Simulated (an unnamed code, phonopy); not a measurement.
# KI: free energy at 0 K against volume, fitted and tested on a withheld row

System: KI, 1 K and 1 I in the cell, space group Fm-3m. From the study “How KI (Fm-3m) expands on warming”.

Method: DFT LDA, scalar-relativistic, plane waves, PAW (unnamed code).

Computed values, one withheld:

```csv
volume (Å³/atom),free energy at 0 K (meV/atom)
39.619,1.70
40.217,1.67
40.588,?
41.581,4.62
42.598,9.17
43.641,15.56
44.708,23.68
```

Fit the rows given and predict the free energy at 0 K at volume = 40.588 Å³/atom.

**Law.** Energy against volume follows the Birch–Murnaghan form, which is a polynomial in the Eulerian strain: third order, a cubic in t = (V/41.581)^(−2/3) − 1. In symbols, E = c0 + c1 t + c2 t² + c3 t³, with free energy at 0 K in meV/atom.

**Fit.** Least squares on 6 rows gives c0 = 4.6214, c1 = -221.361, c2 = 3965.4 and c3 = 2091.56.

```csv
volume (Å³/atom),t,computed,fit,computed − fit
39.619,0.032748,1.70,1.698,0.002
40.217,0.022485,1.67,1.673,-0.003
41.581,0,4.62,4.621,-0.001
42.598,-0.01598,9.17,9.163,0.007
43.641,-0.031722,15.56,15.567,-0.007
44.708,-0.04719,23.68,23.678,0.002
```

The slope vanishes at t = 0.02732, so the minimum lies at V = 41.581 × (1 + t)^(−3/2) = 39.93 Å³/atom. There B = V d²E/dV² = (4/9)(1 + t)² (d²E/dt²) / V = 15.6 GPa.

**Prediction.** At volume = 40.588 Å³/atom, t = 0.016244, so the law predicts 2.081 meV/atom. The computed value is 2.08 meV/atom, within one unit of its last digit of the prediction. The row lies between fitted rows, so this is an interpolation. The miss is of the size of the rounding of the printed values.

Measured cost of this study's runs, whether or not they are used above (unnamed code, LDA, KI, 2 atoms), all on 8 threads of Arm Neoverse V1, shared host:

| run | k-mesh | cutoff | q-mesh | runs | wall time |
| --- | --- | --- | --- | --- | --- |
| SCF | 4×4×4 | 420 eV | – | 1 | 0.33 s |
| cell relaxation | 6×6×6 | 420 eV | – | 2 | 0.74 to 1.7 s each |
| cell relaxation | 8×8×8 | 420 eV | – | 1 | 1.8 s |
| DFPT phonons and thermal expansion | 8×8×8 | 487.2 eV | 1×1×1 | 1 | 49 s |

[Logs are printed without paths, hosts, clocks, repeated set-up lines and the standing remarks that a program may print on its own settings, such as how far it seeks lower states.]

[Hosts, paths, dates, database ids (printed as entryN), source tags and the programs' standing remarks are cut or masked in the printed files.]

[A step with changed settings may run another functional than the one named; its input shows which.]
